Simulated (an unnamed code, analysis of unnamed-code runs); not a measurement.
# Charge state +1 of H_i (bond centre, by S) in Al2ZnS4 (Fd-3m)

Aim: the structure, spin and electronic states of H_i (bond centre, by S) in Al2ZnS4 (Fd-3m) with charge +1. The model is a cell of 56 host atoms with 1 H put in.

Program: the unnamed code. Level of theory: plane-wave PAW DFT, PBEsol; relaxation and single points of a defect supercell at fixed charge in a uniform background. Results are calculated unless marked as measured.

## (1) The structure

The cell holds 57 atoms: 16 Al, 8 Zn, 32 S and 1 H. Cell: a = 9.974 Å, b = 9.974 Å, c = 9.974 Å, α = 90.0°, β = 90.0°, γ = 90.0°. It derives from Al2ZnS4 (space group Fd-3m). Nearest the centre at fractional (0.317, 0.683, 0.683): H57 at 0.00 Å, S26 at 1.16 Å, Zn18 at 1.16 Å, S34 at 2.92 Å, S54 at 2.92 Å, S50 at 2.92 Å, Al12 at 3.18 Å, Al1 at 3.18 Å. The cell carries charge +1.

The host's dielectric constants go in as inputs: 6.54 for the electrons alone, 11.03 with the ions, from a response run on this crystal (DFPT, PBEsol) at that run's own cell.

The cell's shortest repeat is 10.0 Å.

## (2) Geometry, PBEsol

Each atom starts 0.05 Å or so off its site in a random direction: a symmetric start keeps its symmetry, and would miss off-centre moves and Jahn–Teller distortions. Forces are taken at the zone centre alone. The cell holds 1 electron fewer than the neutral one, with a uniform background that keeps it neutral on the whole.

File qp1.relax_smeared/input.yaml:

```yaml
crystal:
  lattice:
    - [9.97351626, 0.0, 0.0]
    - [0.0, 9.97351626, 0.0]
    - [0.0, 0.0, 9.97351626]
  atoms:
    - { symbol: Al, position: [0.375, 0.375, 0.625] }
    - { symbol: Al, position: [0.375, 0.875, 0.125] }
    - { symbol: Al, position: [0.875, 0.375, 0.125] }
    - { symbol: Al, position: [0.875, 0.875, 0.625] }
    - { symbol: Al, position: [0.375, 0.125, 0.875] }
    - { symbol: Al, position: [0.375, 0.625, 0.375] }
    - { symbol: Al, position: [0.875, 0.125, 0.375] }
    - { symbol: Al, position: [0.875, 0.625, 0.875] }
    - { symbol: Al, position: [0.125, 0.125, 0.625] }
    - { symbol: Al, position: [0.125, 0.625, 0.125] }
    - { symbol: Al, position: [0.625, 0.125, 0.125] }
    - { symbol: Al, position: [0.625, 0.625, 0.625] }
    - { symbol: Al, position: [0.125, 0.375, 0.875] }
    - { symbol: Al, position: [0.125, 0.875, 0.375] }
    - { symbol: Al, position: [0.625, 0.375, 0.375] }
    - { symbol: Al, position: [0.625, 0.875, 0.875] }
    - { symbol: Zn, position: [0.25, 0.25, 0.25] }
    - { symbol: Zn, position: [0.25, 0.75, 0.75] }
    - { symbol: Zn, position: [0.75, 0.25, 0.75] }
    - { symbol: Zn, position: [0.75, 0.75, 0.25] }
    - { symbol: Zn, position: [0.0, 0.0, 0.0] }
    - { symbol: Zn, position: [0.0, 0.5, 0.5] }
    - { symbol: Zn, position: [0.5, 0.0, 0.5] }
    - { symbol: Zn, position: [0.5, 0.5, 0.0] }
    - { symbol: S, position: [0.38407402, 0.11592598, 0.11592598] }
    - { symbol: S, position: [0.38407402, 0.61592598, 0.61592598] }
    - { symbol: S, position: [0.88407402, 0.11592598, 0.61592598] }
    - { symbol: S, position: [0.88407402, 0.61592598, 0.11592598] }
    - { symbol: S, position: [0.36592598, 0.36592598, 0.86592598] }
    - { symbol: S, position: [0.36592598, 0.86592598, 0.36592598] }
    - { symbol: S, position: [0.86592598, 0.36592598, 0.36592598] }
    - { symbol: S, position: [0.86592598, 0.86592598, 0.86592598] }
    - { symbol: S, position: [0.38407402, 0.38407402, 0.38407402] }
    - { symbol: S, position: [0.38407402, 0.88407402, 0.88407402] }
    - { symbol: S, position: [0.88407402, 0.38407402, 0.88407402] }
    - { symbol: S, position: [0.88407402, 0.88407402, 0.38407402] }
    - { symbol: S, position: [0.36592598, 0.13407402, 0.63407402] }
    - { symbol: S, position: [0.36592598, 0.63407402, 0.13407402] }
    - { symbol: S, position: [0.86592598, 0.13407402, 0.13407402] }
    - { symbol: S, position: [0.86592598, 0.63407402, 0.63407402] }
    - { symbol: S, position: [0.13407402, 0.36592598, 0.63407402] }
    - { symbol: S, position: [0.13407402, 0.86592598, 0.13407402] }
    - { symbol: S, position: [0.63407402, 0.36592598, 0.13407402] }
    - { symbol: S, position: [0.63407402, 0.86592598, 0.63407402] }
    - { symbol: S, position: [0.13407402, 0.13407402, 0.86592598] }
    - { symbol: S, position: [0.13407402, 0.63407402, 0.36592598] }
    - { symbol: S, position: [0.63407402, 0.13407402, 0.36592598] }
    - { symbol: S, position: [0.63407402, 0.63407402, 0.86592598] }
    - { symbol: S, position: [0.11592598, 0.38407402, 0.11592598] }
    - { symbol: S, position: [0.11592598, 0.88407402, 0.61592598] }
    - { symbol: S, position: [0.61592598, 0.38407402, 0.61592598] }
    - { symbol: S, position: [0.61592598, 0.88407402, 0.11592598] }
    - { symbol: S, position: [0.11592598, 0.11592598, 0.38407402] }
    - { symbol: S, position: [0.11592598, 0.61592598, 0.88407402] }
    - { symbol: S, position: [0.61592598, 0.11592598, 0.88407402] }
    - { symbol: S, position: [0.61592598, 0.61592598, 0.38407402] }
  supercell: [1, 1, 1]
  defects:
    - { interstitial: { symbol: H, position: [0.317188, 0.682812, 0.682812] } }
total_charge: 1
basis:
  ecutwfc: 420
  xc_grid: 2
hamiltonian:
  xc: pbesol
  pseudopotentials: { kind: paw, paw: { folder: soft_1 }, xc_functional: pbe }
kpoints:
  mp_grid: { grid: [1, 1, 1] }
scf:
  occupations: { method: fermi_dirac, width: 0.01 }
  max_iter: 60
output:
  forces: true
  charged_corrections: { epsilon: 6.54, static_epsilon: 11.03 }
relax:
  f_tol: 0.01
  max_steps: 80
  random_displacement: { amplitude: 0.05, seed: 2322 }
checkpoint:
  write: "../qp1.relax_smeared.run"
  compress: false
  write_wavefunctions: true
  write_every: 100000
```

Launch:

```console
dft run input.yaml --threads 4 --pin off --max-ram 7536MiB --backend cpu --events-out ev --progress --plain --runs-dir out
```

Numbers of over 12 decimals in the logs are rounded to 6 here.

The log of the run:

```text
[... repeated set-up lines and file paths are left out, and long positions are rounded to six places ...]
Engine: dft, aarch64-unknown-linux-gnu
Pseudopotentials: kind: paw
Pseudopotential: Al, paw, valence charge 3, recommended cutoff 420 eV (normal), soft_1/Al.paw
Pseudopotential: Zn, paw, valence charge 12, recommended cutoff 420 eV (normal), soft_1/Zn.paw
Pseudopotential: S, paw, valence charge 6, recommended cutoff 420 eV (normal), soft_1/S.paw
Pseudopotential: H, paw, valence charge 1, recommended cutoff 420 eV (normal), soft_1/H.paw
Functional definition: PBEsol
  exchange = pbesol_x
  correlation = pbesol_c
Crystal: 57 atoms, lattice volume = 992.076 Å³
Basis set: ecut = 420 eV, 19381 PW (Γ), exchange–correlation on 144×144×144 points (8 copies of the dense FFT grid, shifted against one another)
Bands: 225, of which v1, the nominal top of the filled ones, is band 168 counted from 1 (167 counted from 0)
Symmetry: 1 space group operations
k-points: 1
Non-local potential: Al, projectors of the file, l = 0: 2, l = 1: 2, l = 2: 1
Non-local potential: Zn, projectors of the file, l = 0: 2, l = 1: 2, l = 2: 3, l = 3: 1
Non-local potential: S, projectors of the file, l = 0: 2, l = 1: 2, l = 2: 1
Non-local potential: H, projectors of the file, l = 0: 2, l = 1: 1
PAW form: soft (Blöchl's): semilocal exchange-correlation on the pseudo side does not see the compensation charge
PAW frozen core: Al, regenerated for the run's functional, and the local potential with it (the file was generated under x = pbe(κ = 0.804, μ = 0.219515), c = pbe(β = 0.066725))
PAW frozen core: Zn, regenerated for the run's functional, and the local potential with it (the file was generated under x = pbe(κ = 0.804, μ = 0.219515), c = pbe(β = 0.066725))
PAW frozen core: S, regenerated for the run's functional, and the local potential with it (the file was generated under x = pbe(κ = 0.804, μ = 0.219515), c = pbe(β = 0.066725))
PAW one-centre angular grid: Al, 110 points (default); XC on 64 Gauss nodes
PAW one-centre angular grid: Zn, 590 points (default); XC on 64 Gauss nodes
PAW one-centre angular grid: S, 110 points (default); XC on 64 Gauss nodes
PAW one-centre angular grid: H, 110 points (default); XC on 64 Gauss nodes
Initial density: superposition of atomic densities (chi_scale 0.1, normalization cell, long waves kept (reshape's long-wave potential 0.09 eV rms))
Initial wavefunctions: pseudopotential atomic-orbital guess
Functional: x = pbesol(κ = 0.804, μ = 0.123457), c = pbesol(β = 0.046)
SCF iter   1: F=—  HF=-63039.200337 eV  |F-HF|=—  |Δ(HF+E_count)|=         —  Δρ=5.70e-2  dr2=2.37e1  ethr=3.10e-3  ⟨swp⟩=9.0  Hψ=1398  notcnv=0  defer=31
preconditioner: auto → Resta (q_TF=auto, 2.278 Å⁻¹)  ε∞=4.6  [insulator: Δε(μ)=2.260 eV  Ē_g=11.317 eV  σ=0.010 eV  W_gap=1.00  n_scr=202 (ndim 8)  ℏωp=21.6 eV  f_vac=0.000  D(μ)=0.00/eV (n_scr^D=0)  ε∞_Penn≈4.6]
SCF iter   2: F=—  HF=-63033.086712 eV  |F-HF|=—  |Δ(HF+E_count)|=    6.11e0  Δρ=2.15e-2  dr2=4.10e0  ethr=3.10e-3  ⟨swp⟩=3.0  Hψ=404  notcnv=0  defer=52
SCF iter   3: F=—  HF=-63031.904771 eV  |F-HF|=—  |Δ(HF+E_count)|=    1.18e0  Δρ=1.31e-2  dr2=1.27e0  ethr=1.22e-3  ⟨swp⟩=2.0  Hψ=432  notcnv=0  defer=52
SCF iter   4: F=—  HF=-63031.600892 eV  |F-HF|=—  |Δ(HF+E_count)|=   3.04e-1  Δρ=5.10e-3  dr2=1.45e-1  ethr=3.79e-4  ⟨swp⟩=3.0  Hψ=483  notcnv=0  defer=52
SCF iter   5: F=—  HF=-63031.615651 eV  |F-HF|=—  |Δ(HF+E_count)|=   1.48e-2  Δρ=1.45e-3  dr2=1.42e-2  ethr=4.30e-5  ⟨swp⟩=3.0  Hψ=573  notcnv=0  defer=52
SCF iter   6: F=—  HF=-63031.614603 eV  |F-HF|=—  |Δ(HF+E_count)|=   1.05e-3  Δρ=1.00e-3  dr2=5.49e-3  ethr=4.22e-6  ⟨swp⟩=4.0  Hψ=488  notcnv=0  defer=52
SCF iter   7: F=—  HF=-63031.613153 eV  |F-HF|=—  |Δ(HF+E_count)|=   1.45e-3  Δρ=3.22e-4  dr2=8.04e-4  ethr=1.63e-6  ⟨swp⟩=3.0  Hψ=437  notcnv=0  defer=52
SCF iter   8: F=—  HF=-63031.614794 eV  |F-HF|=—  |Δ(HF+E_count)|=   1.64e-3  Δρ=6.22e-5  dr2=5.61e-5  ethr=2.39e-7  ⟨swp⟩=3.0  Hψ=438  notcnv=0  defer=52
SCF iter   9: F=—  HF=-63031.614830 eV  |F-HF|=—  |Δ(HF+E_count)|=   3.57e-5  Δρ=4.75e-5  dr2=1.17e-5  ethr=1.67e-8  ⟨swp⟩=2.0  Hψ=341  notcnv=0  defer=52
SCF iter  10: F=—  HF=-63031.614833 eV  |F-HF|=—  |Δ(HF+E_count)|=   3.49e-6  Δρ=3.13e-5  dr2=5.03e-6  ethr=7.44e-10  ⟨swp⟩=6.0  Hψ=922  notcnv=0
SCF iter  11: F=-63031.614831 eV  HF=-63031.614831 eV  |F-HF|=9.66e-8  |Δ(HF+E_count)|=   2.02e-6  Δρ=3.88e-6  dr2=1.23e-7  ethr=7.44e-10  ⟨swp⟩=5.0  Hψ=785  notcnv=0
SCF 1 converged in 11 iterations: F = -63031.614831 eV  dr2 = 1.23e-7
  greatest PAW one-centre occupation: 0.986 electrons in one spin orbital (limit 2), on the Zn atom at site 17 (counted from 0), in its partial waves of l = 2
relax step   1: F+E_penalty+E_count = -63031.61483125 eV  Δ(F+E_penalty+E_count) = +0.000e0 eV  max|allowed force component| = 8.685e0 eV/Å  Δτ_max = 0.0000 Å  (11 SCF iters, dr2 threshold 2.50e-6 eV, accepted)
[... the SCF cycles and remarks between the steps are left out from here to the last step ...]
relax step   2: F+E_penalty+E_count = -63034.23416363 eV  Δ(F+E_penalty+E_count) = -2.619e0 eV  max|allowed force component| = 4.679e0 eV/Å  Δτ_max = 0.1391 Å  (6 SCF iters, dr2 threshold 1.00e-4 eV, accepted)
relax step   3: F+E_penalty+E_count = -63035.22751864 eV  Δ(F+E_penalty+E_count) = -9.934e-1 eV  max|allowed force component| = 3.069e0 eV/Å  Δτ_max = 0.2000 Å  (5 SCF iters, dr2 threshold 1.00e-4 eV, accepted)
relax step   4: F+E_penalty+E_count = -63035.94027322 eV  Δ(F+E_penalty+E_count) = -7.128e-1 eV  max|allowed force component| = 1.352e0 eV/Å  Δτ_max = 0.1955 Å  (5 SCF iters, dr2 threshold 1.00e-4 eV, accepted)
relax step   5: F+E_penalty+E_count = -63036.21233215 eV  Δ(F+E_penalty+E_count) = -2.721e-1 eV  max|allowed force component| = 5.345e-1 eV/Å  Δτ_max = 0.2000 Å  (5 SCF iters, dr2 threshold 1.00e-4 eV, accepted)
relax step   6: F+E_penalty+E_count = -63036.29143618 eV  Δ(F+E_penalty+E_count) = -7.910e-2 eV  max|allowed force component| = 1.231e-1 eV/Å  Δτ_max = 0.2000 Å  (5 SCF iters, dr2 threshold 4.46e-5 eV, accepted)
relax step   7: F+E_penalty+E_count = -63036.26912124 eV  Δ(F+E_penalty+E_count) = +2.231e-2 eV  max|allowed force component| = 1.994e-1 eV/Å  Δτ_max = 0.2000 Å  (7 SCF iters, dr2 threshold 9.46e-7 eV, rejected (line search))
relax step   8: F+E_penalty+E_count = -63036.29627915 eV  Δ(F+E_penalty+E_count) = -4.843e-3 eV  max|allowed force component| = 1.390e-1 eV/Å  Δτ_max = 0.0978 Å  (8 SCF iters, accepted)
relax step   9: F+E_penalty+E_count = -63036.29848418 eV  Δ(F+E_penalty+E_count) = -2.205e-3 eV  max|allowed force component| = 3.603e-2 eV/Å  Δτ_max = 0.0413 Å  (5 SCF iters, dr2 threshold 1.21e-6 eV, accepted)
relax step  10: F+E_penalty+E_count = -63036.29923072 eV  Δ(F+E_penalty+E_count) = -7.465e-4 eV  max|allowed force component| = 7.030e-3 eV/Å  Δτ_max = 0.0305 Å  (7 SCF iters, accepted)
SCF iter   1: F=—  HF=-63036.298144 eV  |F-HF|=—  |Δ(HF+E_count)|=         —  Δρ=2.53e-4  dr2=3.23e-4  ethr=1.44e-6  ⟨swp⟩=6.0  Hψ=631  notcnv=0  defer=51
SCF iter   2: F=—  HF=-63036.298097 eV  |F-HF|=—  |Δ(HF+E_count)|=   4.70e-5  Δρ=1.37e-4  dr2=9.06e-5  ethr=9.62e-8  ⟨swp⟩=2.0  Hψ=361  notcnv=0  defer=51
SCF iter   3: F=—  HF=-63036.299313 eV  |F-HF|=—  |Δ(HF+E_count)|=   1.22e-3  Δρ=1.59e-5  dr2=2.32e-6  ethr=2.70e-8  ⟨swp⟩=4.0  Hψ=471  notcnv=0  defer=51
SCF iter   4: F=—  HF=-63036.299313 eV  |F-HF|=—  |Δ(HF+E_count)|=   1.83e-8  Δρ=1.44e-5  dr2=1.15e-6  ethr=6.92e-10  ⟨swp⟩=2.0  Hψ=340  notcnv=0  defer=51
SCF iter   5: F=—  HF=-63036.299313 eV  |F-HF|=—  |Δ(HF+E_count)|=   4.07e-7  Δρ=2.66e-6  dr2=1.01e-7  ethr=2.98e-11  ⟨swp⟩=4.0  Hψ=979  notcnv=0
SCF iter   6: F=-63036.299313 eV  HF=-63036.299313 eV  |F-HF|=7.71e-9  |Δ(HF+E_count)|=   2.28e-8  Δρ=1.01e-6  dr2=2.07e-8  ethr=2.98e-11  ⟨swp⟩=4.0  Hψ=701  notcnv=0
SCF 11 converged in 6 iterations: F = -63036.299313 eV  dr2 = 2.07e-8
relax step  11: F+E_penalty+E_count = -63036.29931298 eV  Δ(F+E_penalty+E_count) = -8.226e-5 eV  max|allowed force component| = 8.504e-3 eV/Å  Δτ_max = 0.0165 Å  (6 SCF iters, accepted)
NSCF: frozen V_eff on 1 k-points
the band table was solved once a step of the walk had ended and its energy, with any forces and stress, was formed, with the checks that follow a solve (1118 applications of the Hamiltonian). They found nothing against the state; [...]
SCF converged after 6 iterations
Free energy (F): -63036.299313 eV
Harris-Foulkes:  -63036.299313 eV  (|F-HF|=7.71e-9)
Internal energy: -63036.299313 eV  (E = F + TS)
E sigma→0 (E₀):  -63036.299313 eV
Fermi energy:    7.275078 eV
--- Per-component energies (eV) ---
  E_band       = 303.058729
  E_kinetic    = 5012.883230
  E_local      = -22240.764888  (includes V_loc(G=0)·N_el)
  E_nonlocal   = 7814.848634
  E_hartree    = 8502.337711
  E_xc         = -4073.765713
  E_vxc        = -3572.753532  (∫ρ·V_xc dr)
  E_paw        = -41135.134627  (= ΣΔE_a)
  E_vpaw       = -3715.828120  (= ΣTr[D̂ρ^β])
  E_aug_tail   = -0.002865  (compensation charges beyond the density's cutoff)
  E_ewald      = -16925.368248
  E_core_change = 8.667452  (= ΣΔE_core)
  E_smearing   = -0.000000  (= −TS)
  E_closure    = -0.000000  (closes the sum)
  E_deformation_potential = 13.411803  (in the stress; not in F)
  Σ components = -63036.299313   (vs F -63036.299313, Δ=0.00e0)
--- Forces (eV/Å), atoms counted from 1 ---
  atom   1  Al     0.00369227    -0.00217512    -0.00269818
  atom   2  Al     0.00027309     0.00117924     0.00005518
  [... 3 atoms left out ...]
  atom   6  Al    -0.00106826     0.00025603    -0.00523144
  [... 5 atoms left out ...]
  atom  12  Al    -0.00586032    -0.00182539    -0.00170879
  [... 5 atoms left out ...]
  atom  18  Zn    -0.00043414    -0.00052553    -0.00264039
  [... 7 atoms left out ...]
  atom  26  S      0.00850388     0.00142435     0.00532594
  [... 7 atoms left out ...]
  atom  34  S      0.00165814     0.00064117     0.00043965
  [... 13 atoms left out ...]
  atom  48  S      0.00001012     0.00036657    -0.00010671
  [... 1 atom left out ...]
  atom  50  S      0.00087800     0.00034053    -0.00119027
  [... 3 atoms left out ...]
  atom  54  S      0.00012164    -0.00452316     0.00087869
  [... 2 atoms left out ...]
  atom  57  H     -0.00372934     0.00053329     0.00301415
  max |Σ_I F_I| component: 3.34e-5 eV/Å
--- Charged-cell corrections in eV (Makov–Payne, q = +1.000 e, ε = 11.030) ---
  F (periodic)     = -63036.299313  (uncorrected; the corrections below are reported, never added to it)
  E_corr1          = +0.185696  (monopole, q²α_M/2εL)
  F Makov-Payne    = -63036.113617  (F + E_corr1; no measured alignment; for a localised charge, not one spread in a band: unchecked)
  no potential alignment in this run, which stands beside a crystal: run the host's input off dft write-host-input, and read the two finished runs by dft place-levels (neither reads a slab, a wire or a sheet, whose cell leaves a vacuum)
--- Band table (eV) ---
  k-point 0: bands = ["-7.7659", "-7.2499", "-6.8876", "-6.8844", [... 217 left out ...] "13.5341", "13.5543", "13.5651", "13.6246"]
--- Relaxed structure (11 steps of the walk, 10 accepted, 0 SCFs on fresh bases) ---
  F+E_penalty+E_count = -63036.29931298 eV   max|allowed force component| = 8.504e-3 eV/Å
  atoms:
    - { symbol: Al, position: [0.380751, 0.364735, 0.618955] }
    - { symbol: Al, position: [0.377775, 0.877647, 0.126133] }
    [... 3 atoms left out ...]
    - { symbol: Al, position: [0.372403, 0.622432, 0.362386] }
    [... 5 atoms left out ...]
    - { symbol: Al, position: [0.638648, 0.622796, 0.627576] }
    [... 5 atoms left out ...]
    - { symbol: Zn, position: [0.205927, 0.802032, 0.794564] }
    [... 7 atoms left out ...]
    - { symbol: S, position: [0.390003, 0.606642, 0.608704] }
    [... 7 atoms left out ...]
    - { symbol: S, position: [0.388282, 0.888624, 0.886844] }
    [... 13 atoms left out ...]
    - { symbol: S, position: [0.635917, 0.634392, 0.865303] }
    [... 1 atom left out ...]
    - { symbol: S, position: [0.113366, 0.888591, 0.612052] }
    [... 3 atoms left out ...]
    - { symbol: S, position: [0.115474, 0.616908, 0.884571] }
    [... 2 atoms left out ...]
    - { symbol: H, position: [0.290757, 0.625783, 0.701250] }
```

It took 51 s on 4 threads of Arm Neoverse V2, shared host; peak memory 1.1 GiB.

Step by step:

```
step  energy less that of the first step (eV)  largest force component (eV/Å)
   1                                   0.0000                          8.6852
   2                                  -2.6193                          4.6791
   3                                  -3.6127                          3.0688
   4                                  -4.3254                          1.3521
   5                                  -4.5975                          0.5345
   6                                  -4.6766                          0.1231
   7                                  -4.6543                          0.1994
   8                                  -4.6814                          0.1390
   9                                  -4.6837                          0.0360
  10                                  -4.6844                          0.0070
  11                                  -4.6845                          0.0085
```

Relaxation step 7 was tried and not accepted.

The atoms that moved most (Å, from the sites as typed, ahead of the random displacement, the mean shift of all atoms taken out):

```
atom      dx      dy      dz  length
Zn18  -0.445   0.523   0.451   0.821
 H57  -0.269  -0.565   0.190   0.654
Al12   0.131  -0.018   0.032   0.136
 Al6  -0.031  -0.022  -0.120   0.126
 Al1   0.052  -0.099  -0.054   0.124
 S26   0.054  -0.089  -0.066   0.123
 S40   0.069   0.015   0.004   0.070
 S34   0.037   0.049   0.034   0.070
```

The largest force component ends at 0.0085 eV/Å, within the tolerance of 0.01 eV/Å. The energy fell by 4.68 eV, counted from the randomly displaced start.

Neighbours of H57 at the end:

```
atom  distance (Å)
 S26         1.367
Zn18         2.161
 S54         2.531
 Al1         2.874
 S41         3.078
 S29         3.133
 S50         3.285
 S34         3.353
```

(Continued in part 2 of 2.)

[Logs are printed without paths, hosts, clocks, repeated set-up lines and the standing remarks that a program may print on its own settings, such as how far it seeks lower states.]

[Hosts, paths, dates, database ids (printed as entryN), source tags and the programs' standing remarks are cut or masked in the printed files.]

[A defect's name tells the site on which it was built; relaxed atoms can leave that site.]

[For some hosts the program warned that the k-mesh of the response run may be too coarse for force constants and the static dielectric constant; such warnings are not shown here.]
